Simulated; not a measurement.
## V_O in SnO2 (P4_2/mnm), charge −1

One charge state (−1) of a vacancy in SnO2 (P4_2/mnm), run in a cell of 24 host atoms with 1 O taken out.

Calculated with an electronic-structure code; plane-wave PAW DFT, PBEsol; relaxation and single points of a defect supercell at fixed charge in a uniform background.

### Step 1. The starting structure

The cell holds 23 atoms: 8 Sn and 15 O. Its edges and angles: a = 6.743 Å, b = 6.743 Å, c = 6.424 Å, α = 90.0°, β = 90.0°, γ = 90.0°. It derives from SnO2 (space group P4_2/mnm). Nearest the centre at fractional (0.194, 0.500, 0.500): Sn16 at 2.07 Å, Sn13 at 2.07 Å, Sn1 at 2.07 Å, O22 at 2.61 Å, O8 at 2.92 Å, O20 at 2.92 Å, O18 at 2.92 Å, O6 at 2.92 Å. The cell carries charge −1.

Structure file:

```xyz
23
Lattice="4.7678 4.7678 0.0000 -4.7678 4.7678 0.0000 0.0000 0.0000 6.4238" Properties=species:S:1:pos:R:3 pbc="T T T"
Sn   -2.3839    2.3839    1.6060
Sn    2.3839    2.3839    1.6060
Sn    0.0000    0.0000    0.0000
Sn    0.0000    4.7678    0.0000
O    -3.8442    3.8442    1.6060
O     0.9237    3.8442    1.6060
O    -0.9237    0.9237    1.6060
O    -0.9237    5.6915    1.6060
O     1.4602    1.4602    0.0000
O     1.4602    6.2281    0.0000
O    -1.4602    3.3076    0.0000
O     3.3076    3.3076    0.0000
Sn   -2.3839    2.3839    4.8179
Sn    2.3839    2.3839    4.8179
Sn    0.0000    0.0000    3.2119
Sn    0.0000    4.7678    3.2119
O    -3.8442    3.8442    4.8179
O     0.9237    3.8442    4.8179
O    -0.9237    0.9237    4.8179
O    -0.9237    5.6915    4.8179
O     1.4602    1.4602    3.2119
O     1.4602    6.2281    3.2119
O     3.3076    3.3076    3.2119
```

Known beforehand: the electronic dielectric constant, (4.60, 4.60, 4.91), and the static one, (13.48, 13.48, 10.42), from a response run on this crystal (DFPT, PBEsol) at that run's own cell.

The cell's shortest repeat is 6.4 Å.

Spin is on, and the cell's moment is fixed at 1 μB.

### Step 2. Geometry, PBEsol

Each atom starts 0.03 Å or so off its site in a random direction: a symmetric start keeps its symmetry, and would miss off-centre moves and Jahn–Teller distortions. Forces are taken at one point at (¼, ¼, ¼). The cell holds 1 electron more than the neutral one, with a uniform background that keeps it neutral on the whole. The electron count is odd, so at least one spin is unpaired; this run locks the moment at 1 μB.

The input, qm1_M1.relax/input.yaml:

```yaml
crystal:
  lattice:
    - [4.76781196, 4.76781196, 0.0]
    - [-4.76781196, 4.76781196, 0.0]
    - [0.0, 0.0, 3.21190258]
  atoms:
    - { symbol: Sn, position: [0.0, 0.5, 0.5] }
    - { symbol: Sn, position: [0.5, 0.0, 0.5] }
    - { symbol: Sn, position: [0.0, 0.0, 0.0] }
    - { symbol: Sn, position: [0.5, 0.5, 0.0] }
    - { symbol: O, position: [0.0, 0.80627215, 0.5] }
    - { symbol: O, position: [0.5, 0.30627215, 0.5] }
    - { symbol: O, position: [0.0, 0.19372785, 0.5] }
    - { symbol: O, position: [0.5, 0.69372785, 0.5] }
    - { symbol: O, position: [0.30627215, 0.0, 0.0] }
    - { symbol: O, position: [0.80627215, 0.5, 0.0] }
    - { symbol: O, position: [0.19372785, 0.5, 0.0] }
    - { symbol: O, position: [0.69372785, 0.0, 0.0] }
  supercell: [1, 1, 2]
  defects: [{ vacancy: 22 }]
total_charge: -1
basis:
  ecutwfc: 420
  xc_grid: 2
hamiltonian:
  xc: pbesol
  pseudopotentials: { kind: paw, paw: { folder: soft_1 }, xc_functional: pbe }
kpoints:
  mp_grid: { grid: [1, 1, 1], shift: [0.25, 0.25, 0.25] }
magnetization:
  spin_polarized: true
  initial_magnetization: 1
  spin_locking: { lock_magnetization: hard }
scf:
  occupations: { method: fixed }
  max_iter: 60
output:
  forces: true
  charged_corrections: { epsilon: [4.6, 4.6, 4.91], static_epsilon: [13.48, 13.48, 10.42] }
relax:
  f_tol: 0.02
  max_steps: 80
  random_displacement: { amplitude: 0.03, seed: 6157 }
checkpoint:
  write: "../qm1_M1.relax.run"
  compress: false
  write_wavefunctions: true
  write_every: 100000
```

On the command line:

```
dft run input.yaml --threads 4 --pin off --max-ram 15073MiB --backend cpu --events-out ev --progress --plain --runs-dir out
```

Numbers of over 12 decimals in the logs are rounded to 6 here.

The program printed:

```text
[... repeated set-up lines and file paths are left out, and long positions are rounded to six places ...]
Engine: dft, aarch64-unknown-linux-gnu
Pseudopotentials: kind: paw
Pseudopotential: Sn, paw, valence charge 14, recommended cutoff 420 eV (normal), soft_1/Sn.paw
Pseudopotential: O, paw, valence charge 6, recommended cutoff 420 eV (normal), soft_1/O.paw
Functional definition: PBEsol
  exchange = pbesol_x
  correlation = pbesol_c
Crystal: 23 atoms, lattice volume = 292.052 Å³
Basis set: ecut = 420 eV, 5725 PW (Γ), exchange–correlation on 96×96×90 points (8 copies of the dense FFT grid, shifted against one another)
Bands: 125, of which v1, the nominal top of the filled ones, is band 102 counted from 1 (101 counted from 0)
Symmetry: 1 space group operations
k-points: 1
Non-local potential: Sn, projectors of the file, l = 0: 2, l = 1: 2, l = 2: 2, l = 3: 1
Non-local potential: O, projectors of the file, l = 0: 2, l = 1: 2, l = 2: 1
PAW form: soft (Blöchl's): semilocal exchange-correlation on the pseudo side does not see the compensation charge
PAW frozen core: Sn, regenerated for the run's functional, and the local potential with it (the file was generated under x = pbe(κ = 0.804, μ = 0.219515), c = pbe(β = 0.066725))
PAW frozen core: O, regenerated for the run's functional, and the local potential with it (the file was generated under x = pbe(κ = 0.804, μ = 0.219515), c = pbe(β = 0.066725))
PAW one-centre angular grid: Sn, 590 points (default); XC on 64 Gauss nodes
PAW one-centre angular grid: O, 110 points (default); XC on 64 Gauss nodes
Initial density: superposition of atomic densities (chi_scale 0.1, normalization cell, long waves kept (reshape's long-wave potential 0.17 eV rms))
Starting moments: Σ|m| = 1 μB on 23 of 23 sites
Initial wavefunctions: pseudopotential atomic-orbital guess
Functional: x = pbesol(κ = 0.804, μ = 0.123457), c = pbesol(β = 0.046)
SCF iter   1: F=—  HF=-55999.647274 eV  |F-HF|=—  |Δ(HF+E_count)|=         —  Δρ=2.98e-2 (↑2.79e-2 ↓2.98e-2)  dr2=7.71e0  dr2_m=3.99e-2  M=1.000 μB ∫|m|=1.009 μB  β_m=0.30  ethr=3.10e-3  ⟨swp⟩=4.0  Hψ=812  notcnv=0  defer=42
preconditioner: auto → Resta (q_TF=auto, 2.568 Å⁻¹)  ε∞=3.5  [insulator: Δε(μ)=0.436 eV  Ē_g=19.602 eV  n_scr=80 (ndim 8)  ℏωp=31.0 eV  f_vac=0.001  ε∞_Penn≈3.5]
spin=Collinear: Resta preconditioning applied to the charge; magnetization (m = ρ↑ − ρ↓) channel mixes plain (no charge-response kernel on spin).
SCF iter   2: F=—  HF=-55998.836478 eV  |F-HF|=—  |Δ(HF+E_count)|=   8.11e-1  Δρ=2.07e-2 (↑1.91e-2 ↓2.07e-2)  dr2=3.27e0  dr2_m=1.82e-2  M=1.000 μB ∫|m|=1.013 μB  β_m=0.56  ethr=3.10e-3  ⟨swp⟩=2.0  Hψ=276  notcnv=0  defer=43
SCF iter   3: F=—  HF=-55998.478728 eV  |F-HF|=—  |Δ(HF+E_count)|=   3.58e-1  Δρ=4.61e-3 (↑4.34e-3 ↓4.61e-3)  dr2=1.64e-1  dr2_m=9.19e-4  M=1.000 μB ∫|m|=1.039 μB  β_m=0.63  ethr=1.61e-3  ⟨swp⟩=3.0  Hψ=388  notcnv=0  defer=43
SCF iter   4: F=—  HF=-55998.485155 eV  |F-HF|=—  |Δ(HF+E_count)|=   6.43e-3  Δρ=1.49e-3 (↑1.49e-3 ↓1.47e-3)  dr2=2.10e-2  dr2_m=7.14e-5  M=1.000 μB ∫|m|=1.046 μB  β_m=0.65  ethr=8.08e-5  ⟨swp⟩=2.5  Hψ=345  notcnv=0  defer=43
SCF iter   5: F=—  HF=-55998.487967 eV  |F-HF|=—  |Δ(HF+E_count)|=   2.81e-3  Δρ=7.09e-4 (↑7.09e-4 ↓6.57e-4)  dr2=4.52e-3  dr2_m=1.92e-5  M=1.000 μB ∫|m|=1.049 μB  β_m=0.63  ethr=1.04e-5  ⟨swp⟩=2.0  Hψ=327  notcnv=0  defer=43
SCF iter   6: F=—  HF=-55998.488334 eV  |F-HF|=—  |Δ(HF+E_count)|=   3.67e-4  Δρ=2.41e-4 (↑2.18e-4 ↓2.41e-4)  dr2=4.71e-4  dr2_m=3.13e-6  M=1.000 μB ∫|m|=1.049 μB  β_m=0.78  ethr=2.23e-6  ⟨swp⟩=2.0  Hψ=309  notcnv=0  defer=43
SCF iter   7: F=—  HF=-55998.488670 eV  |F-HF|=—  |Δ(HF+E_count)|=   3.37e-4  Δρ=7.26e-5 (↑7.26e-5 ↓7.05e-5)  dr2=6.09e-5  dr2_m=2.24e-7  M=1.000 μB ∫|m|=1.050 μB  β_m=0.75  ethr=2.32e-7  ⟨swp⟩=2.0  Hψ=326  notcnv=0  defer=43
SCF iter   8: F=—  HF=-55998.488678 eV  |F-HF|=—  |Δ(HF+E_count)|=   7.58e-6  Δρ=4.05e-5 (↑3.98e-5 ↓4.05e-5)  dr2=1.61e-5  dr2_m=1.97e-8  M=1.000 μB ∫|m|=1.050 μB  β_m=0.66  ethr=4.93e-9  ⟨swp⟩=5.0  Hψ=796  notcnv=0
SCF iter   9: F=-55998.488677 eV  HF=-55998.488677 eV  |F-HF|=4.36e-7  |Δ(HF+E_count)|=   1.24e-6  Δρ=9.11e-6 (↑9.11e-6 ↓9.08e-6)  dr2=9.28e-7  dr2_m=3.55e-9  M=1.000 μB ∫|m|=1.050 μB  ethr=4.93e-9  ⟨swp⟩=4.0  Hψ=661  notcnv=0
SCF 1 converged in 9 iterations: F = -55998.488677 eV  dr2 = 9.28e-7
  greatest PAW one-centre occupation: 0.997 electrons in one spin orbital (limit 2), on the Sn atom at site 14 (counted from 0), in its partial waves of l = 2
relax step   1: F+E_penalty+E_count = -55998.48867718 eV  Δ(F+E_penalty+E_count) = +0.000e0 eV  max|allowed force component| = 1.214e0 eV/Å  Δτ_max = 0.0000 Å  (9 SCF iters, dr2 threshold 1.00e-5 eV, accepted)
[... the SCF cycles and remarks between the steps are left out from here to the last step ...]
relax step   2: F+E_penalty+E_count = -55998.88953562 eV  Δ(F+E_penalty+E_count) = -4.009e-1 eV  max|allowed force component| = 4.081e-1 eV/Å  Δτ_max = 0.1264 Å  (7 SCF iters, dr2 threshold 9.21e-5 eV, accepted)
relax step   3: F+E_penalty+E_count = -55998.93565586 eV  Δ(F+E_penalty+E_count) = -4.612e-2 eV  max|allowed force component| = 4.809e-1 eV/Å  Δτ_max = 0.0723 Å  (8 SCF iters, dr2 threshold 1.04e-5 eV, accepted)
relax step   4: F+E_penalty+E_count = -55998.96384618 eV  Δ(F+E_penalty+E_count) = -2.819e-2 eV  max|allowed force component| = 1.843e-1 eV/Å  Δτ_max = 0.1037 Å  (6 SCF iters, dr2 threshold 2.61e-5 eV, accepted)
relax step   5: F+E_penalty+E_count = -55998.98150562 eV  Δ(F+E_penalty+E_count) = -1.766e-2 eV  max|allowed force component| = 9.891e-2 eV/Å  Δτ_max = 0.0546 Å  (6 SCF iters, dr2 threshold 4.99e-6 eV, accepted)
relax step   6: F+E_penalty+E_count = -55998.98354493 eV  Δ(F+E_penalty+E_count) = -2.039e-3 eV  max|allowed force component| = 4.970e-2 eV/Å  Δτ_max = 0.0200 Å  (5 SCF iters, dr2 threshold 1.44e-6 eV, accepted)
relax step   7: F+E_penalty+E_count = -55998.98479274 eV  Δ(F+E_penalty+E_count) = -1.248e-3 eV  max|allowed force component| = 2.976e-2 eV/Å  Δτ_max = 0.0150 Å  (6 SCF iters, dr2 threshold 6.24e-7 eV, accepted)
relax step   8: F+E_penalty+E_count = -55998.98448976 eV  Δ(F+E_penalty+E_count) = +3.030e-4 eV  max|allowed force component| = 4.658e-2 eV/Å  Δτ_max = 0.0119 Å  (7 SCF iters, rejected (line search))
SCF iter   1: F=—  HF=-55998.985290 eV  |F-HF|=—  |Δ(HF+E_count)|=         —  Δρ=3.66e-4 (↑3.39e-4 ↓3.66e-4)  dr2=4.64e-4  dr2_m=1.11e-5  M=1.000 μB ∫|m|=1.042 μB  β_m=0.30  ethr=2.98e-6  ⟨swp⟩=5.0  Hψ=489  notcnv=0  defer=43
SCF iter   2: F=—  HF=-55998.985255 eV  |F-HF|=—  |Δ(HF+E_count)|=   3.46e-5  Δρ=2.51e-4 (↑2.30e-4 ↓2.51e-4)  dr2=2.05e-4  dr2_m=5.64e-6  M=1.000 μB ∫|m|=1.042 μB  β_m=0.58  ethr=2.28e-7  ⟨swp⟩=1.5  Hψ=273  notcnv=0  defer=43
SCF iter   3: F=—  HF=-55998.985237 eV  |F-HF|=—  |Δ(HF+E_count)|=   1.85e-5  Δρ=5.84e-5 (↑5.84e-5 ↓5.70e-5)  dr2=2.60e-5  dr2_m=2.72e-7  M=1.000 μB ∫|m|=1.042 μB  β_m=0.55  ethr=1.01e-7  ⟨swp⟩=2.0  Hψ=365  notcnv=0  defer=36
SCF iter   4: F=—  HF=-55998.985133 eV  |F-HF|=—  |Δ(HF+E_count)|=   1.03e-4  Δρ=1.75e-5 (↑1.72e-5 ↓1.75e-5)  dr2=3.51e-6  dr2_m=2.22e-8  M=1.000 μB ∫|m|=1.042 μB  β_m=0.73  ethr=1.28e-8  ⟨swp⟩=2.0  Hψ=319  notcnv=0  defer=36
SCF iter   5: F=—  HF=-55998.985133 eV  |F-HF|=—  |Δ(HF+E_count)|=  4.73e-10  Δρ=8.97e-6 (↑8.57e-6 ↓8.97e-6)  dr2=7.87e-7  dr2_m=1.60e-9  M=1.000 μB ∫|m|=1.042 μB  β_m=0.63  ethr=1.73e-9  ⟨swp⟩=2.0  Hψ=355  notcnv=0  defer=36
iter 6 did not close the SCF: its close was put off for a magnetic moment that had not settled (scf_convergence_deferred on its scf_iter line)
SCF iter   6: F=-55998.985133 eV  HF=-55998.985133 eV  |F-HF|=1.00e-8  |Δ(HF+E_count)|=   1.12e-7  Δρ=2.97e-6 (↑2.97e-6 ↓2.82e-6)  dr2=7.93e-8  dr2_m=4.21e-10  M=1.000 μB ∫|m|=1.042 μB  β_m=0.69  ethr=4.93e-11  ⟨swp⟩=3.0  Hψ=894  notcnv=0
SCF iter   7: F=-55998.985133 eV  HF=-55998.985133 eV  |F-HF|=4.95e-9  |Δ(HF+E_count)|=   1.06e-8  Δρ=1.17e-6 (↑1.14e-6 ↓1.17e-6)  dr2=1.13e-8  dr2_m=7.93e-11  M=1.000 μB ∫|m|=1.042 μB  ethr=3.91e-11  ⟨swp⟩=3.0  Hψ=805  notcnv=0
SCF 9 converged in 7 iterations: F = -55998.985133 eV  dr2 = 1.13e-8
relax step   9: F+E_penalty+E_count = -55998.98513337 eV  Δ(F+E_penalty+E_count) = -3.406e-4 eV  max|allowed force component| = 1.147e-2 eV/Å  Δτ_max = 0.0058 Å  (7 SCF iters, accepted)
NSCF: frozen V_eff on 1 k-points
the band table was solved once a step of the walk had ended and its energy, with any forces and stress, was formed, with the checks that follow a solve (1297 applications of the Hamiltonian). They found nothing against the state; [...]
SCF converged after 7 iterations
Stability checked in part: among states of this total moment the steps that led to this state did not find it unstable. No probe was made; neither looks for a lower state of another moment (fixed_total_moment; see scf.lower_state_search)
Magnetization: 1.0000 μB (102.0000 up, 101.0000 down)
Absolute magnetization: 1.0360 μB (∫|ρ↑−ρ↓|, with the PAW one-centre terms)
Spin contamination: 0.0013 ħ² per cell (⟨S²⟩ above its minimum at these occupations)
Per-site moments (μB) at R_I (Å): [(0.048772, 0.860079), (0.00386877, 0.838508), (0.010609, 0.844043), [... 20 left out ...]
Free energy (F): -55998.985133 eV
Harris-Foulkes:  -55998.985133 eV  (|F-HF|=4.95e-9)
Internal energy: -55998.985133 eV  (E = F + TS)
E sigma→0 (E₀):  -55998.985133 eV
Fermi energy:    11.463751 (↑ 11.463751, ↓ 9.735011) eV
--- Per-component energies (eV) ---
  E_band       = -566.758856
  E_kinetic    = 3907.751399
  E_local      = -12816.407496  (includes V_loc(G=0)·N_el)
  E_nonlocal   = 1974.554190
  E_hartree    = 5830.126110
  E_xc         = -2063.125207
  E_vxc        = -2013.371008  (∫ρ·V_xc dr)
  E_paw        = -36754.172708  (= ΣΔE_a)
  E_vpaw       = -3279.552722  (= ΣTr[D̂ρ^β])
  E_aug_tail   = 0.014503  (compensation charges beyond the density's cutoff)
  E_ewald      = -16080.533960
  E_core_change = 2.808035  (= ΣΔE_core)
  E_smearing   = -0.000000  (= −TS)
  E_closure    = -0.000000  (closes the sum)
  E_deformation_potential = -17.184571  (in the stress; not in F)
  Σ components = -55998.985133   (vs F -55998.985133, Δ=0.00e0)
--- Forces (eV/Å), atoms counted from 1 ---
  atom   1  Sn     0.00412081     0.01068700     0.00844866
  atom   2  Sn     0.00571413     0.00036193    -0.00237300
  atom   3  Sn     0.00207678    -0.00239650    -0.00164880
  atom   4  Sn    -0.00119719     0.00089475     0.00010500
  atom   5  O     -0.00199717     0.00031239    -0.00297991
  atom   6  O     -0.00275801    -0.00413347    -0.00049872
  atom   7  O      0.00280648    -0.00127128    -0.00228339
  atom   8  O     -0.00243889    -0.00274328     0.00114886
  atom   9  O      0.00055506     0.00017718    -0.00450099
  atom  10  O     -0.00235808    -0.00503973    -0.00224469
  atom  11  O      0.00409832     0.00381124     0.00025099
  atom  12  O     -0.00362636     0.00117719     0.00340665
  atom  13  Sn    -0.01146997    -0.00564150     0.00213454
  atom  14  Sn    -0.00019378    -0.00522501     0.00125571
  atom  15  Sn     0.00142379    -0.00220351     0.00455264
  atom  16  Sn    -0.00408898     0.00463441     0.00319020
  atom  17  O     -0.00073914    -0.00198119    -0.00134929
  atom  18  O      0.00337574     0.00316284    -0.00292595
  atom  19  O     -0.00090871     0.00051125     0.00097105
  atom  20  O      0.00468639     0.00317252    -0.00150049
  atom  21  O      0.00103445    -0.00118374     0.00220962
  atom  22  O      0.00358484     0.00215757    -0.00261015
  atom  23  O     -0.00176575     0.00076385    -0.00274912
  max |Σ_I F_I| component: 6.52e-5 eV/Å
--- Charged-cell corrections in eV (Makov–Payne, q = -1.000 e, ε = [13.480, 13.480, 10.420]) ---
  F (periodic)     = -55998.985133  (uncorrected; the corrections below are reported, never added to it)
  E_corr1          = +0.248333  (monopole, q²α_M/2ε̄L, of the cell on which ε is isotropic)
  F Makov-Payne    = -55998.736800  (F + E_corr1; no measured alignment; for a localised charge, not one spread in a band: unchecked)
  no potential alignment in this run, which stands beside a crystal: run the host's input off dft write-host-input, and read the two finished runs by dft place-levels (neither reads a slab, a wire or a sheet, whose cell leaves a vacuum)
--- Band table (eV) ---
  k-point 0 ↑: bands = ["-12.0229", "-11.9893", "-11.9566", "-11.8073", [... 117 left out ...] "18.9319", "19.0584", "19.0706", "19.5460"]
  k-point 0 ↓: bands = ["-12.0120", "-11.9764", "-11.9467", "-11.7887", [... 117 left out ...] "18.9828", "19.1095", "19.1357", "19.6146"]
--- Relaxed structure (9 steps of the walk, 8 accepted, 0 SCFs on fresh bases) ---
  F+E_penalty+E_count = -55998.98513337 eV   max|allowed force component| = 1.147e-2 eV/Å
  atoms:
    - { symbol: Sn, position: [0.012357, 0.499358, 0.265641] }
    - { symbol: Sn, position: [0.502724, 0.000869, 0.246082] }
    - { symbol: Sn, position: [0.003885, -0.000297, -0.002707] }
    - { symbol: Sn, position: [0.501080, 0.501089, -0.001096] }
    - { symbol: O, position: [0.002447, 0.808310, 0.248576] }
    - { symbol: O, position: [0.502230, 0.302305, 0.241074] }
    - { symbol: O, position: [0.003586, 0.190749, 0.247293] }
    - { symbol: O, position: [0.496737, 0.699051, 0.242367] }
    - { symbol: O, position: [0.307343, 0.001525, -0.002718] }
    - { symbol: O, position: [0.809585, 0.502688, 0.011593] }
    - { symbol: O, position: [0.193086, 0.499376, -0.008886] }
    - { symbol: O, position: [0.699184, 0.000155, -0.002210] }
    - { symbol: Sn, position: [-0.016232, 0.500822, 0.752781] }
    - { symbol: Sn, position: [0.502851, 0.000548, 0.749086] }
    - { symbol: Sn, position: [0.000731, 0.000602, 0.495627] }
    - { symbol: Sn, position: [0.469643, 0.500338, 0.498963] }
    - { symbol: O, position: [0.006623, 0.807110, 0.744587] }
    - { symbol: O, position: [0.507178, 0.302732, 0.755592] }
    - { symbol: O, position: [0.003939, 0.194206, 0.744840] }
    - { symbol: O, position: [0.504299, 0.698585, 0.755714] }
    - { symbol: O, position: [0.308363, 0.002848, 0.497786] }
    - { symbol: O, position: [0.788369, 0.504139, 0.506438] }
    - { symbol: O, position: [0.695264, -0.000555, 0.497334] }
```

Wall time 27 s (4 threads of Arm Neoverse V1, shared host); peak memory 0.69 GiB; 1.7 min of CPU time.

The steps of the relaxation:

| step | energy less that of the first step (eV) | largest force component (eV/Å) |
| --- | --- | --- |
| 1 | 0.0000 | 1.2136 |
| 2 | -0.4009 | 0.4081 |
| 3 | -0.4470 | 0.4809 |
| 4 | -0.4752 | 0.1843 |
| 5 | -0.4928 | 0.0989 |
| 6 | -0.4949 | 0.0497 |
| 7 | -0.4961 | 0.0298 |
| 8 | -0.4958 | 0.0466 |
| 9 | -0.4965 | 0.0115 |

Relaxation step 8 was tried and not accepted.

The atoms that moved most (Å, from the sites as typed, ahead of the random displacement, the mean shift of all atoms taken out):

| atom | dx | dy | dz | length |
| --- | --- | --- | --- | --- |
| Sn16 | -0.143 | -0.146 | -0.002 | 0.204 |
| Sn1 | 0.066 | 0.053 | 0.105 | 0.135 |
| O22 | -0.101 | -0.069 | 0.046 | 0.131 |
| Sn13 | -0.078 | -0.077 | 0.022 | 0.111 |
| O10 | 0.007 | 0.025 | 0.079 | 0.083 |
| O18 | 0.055 | 0.014 | 0.040 | 0.070 |
| O6 | 0.033 | -0.012 | -0.053 | 0.063 |
| O8 | -0.037 | 0.007 | -0.044 | 0.058 |

The relaxed structure:

```xyz
23
Lattice="4.7678 4.7678 0.0000 -4.7678 4.7678 0.0000 0.0000 0.0000 6.4238" Properties=species:S:1:pos:R:3 pbc="T T T"
Sn   -2.3219    2.4398    1.7064
Sn    2.3928    2.4010    1.5808
Sn    0.0199    0.0171   -0.0174
Sn    0.0000    4.7782   -0.0070
O    -3.8422    3.8655    1.5968
O     0.9532    3.8359    1.5486
O    -0.8924    0.9266    1.5886
O    -0.9646    5.7013    1.5569
O     1.4581    1.4726   -0.0175
O     1.4632    6.2567    0.0745
O    -1.4603    3.3015   -0.0571
O     3.3328    3.3343   -0.0142
Sn   -2.4652    2.3104    4.8357
Sn    2.3949    2.4001    4.8120
Sn    0.0006    0.0064    3.1838
Sn   -0.1463    4.6247    3.2052
O    -3.8166    3.8797    4.7831
O     0.9748    3.8615    4.8538
O    -0.9072    0.9447    4.7847
O    -0.9263    5.7351    4.8546
O     1.4566    1.4838    3.1977
O     1.3552    6.1624    3.2533
O     3.3175    3.3122    3.1948
```

The largest force component ends at 0.0115 eV/Å, within the tolerance of 0.02 eV/Å. The energy fell by 0.50 eV, counted from the randomly displaced start.

The atoms nearest to the centre after the run:

| atom | distance (Å) |
| --- | --- |
| Sn16 | 1.860 |
| Sn1 | 1.940 |
| Sn13 | 2.154 |
| O22 | 2.734 |
| O17 | 2.889 |
| O19 | 2.892 |
| O5 | 2.931 |
| O7 | 2.937 |
| O8 | 2.952 |
| O6 | 2.978 |
| O20 | 2.979 |
| O18 | 2.989 |

[end of part 1 of 2]

[Logs are printed without paths, hosts, clocks, repeated set-up lines and the standing remarks that a program may print on its own settings, such as how far it seeks lower states.]

[Hosts, paths, dates, database ids (printed as entryN), source tags and the programs' standing remarks are cut or masked in the printed files.]

[A defect's name tells the site on which it was built; relaxed atoms can leave that site.]

[For some hosts the program warned that the k-mesh of the response run may be too coarse for force constants and the static dielectric constant; such warnings are not shown here.]
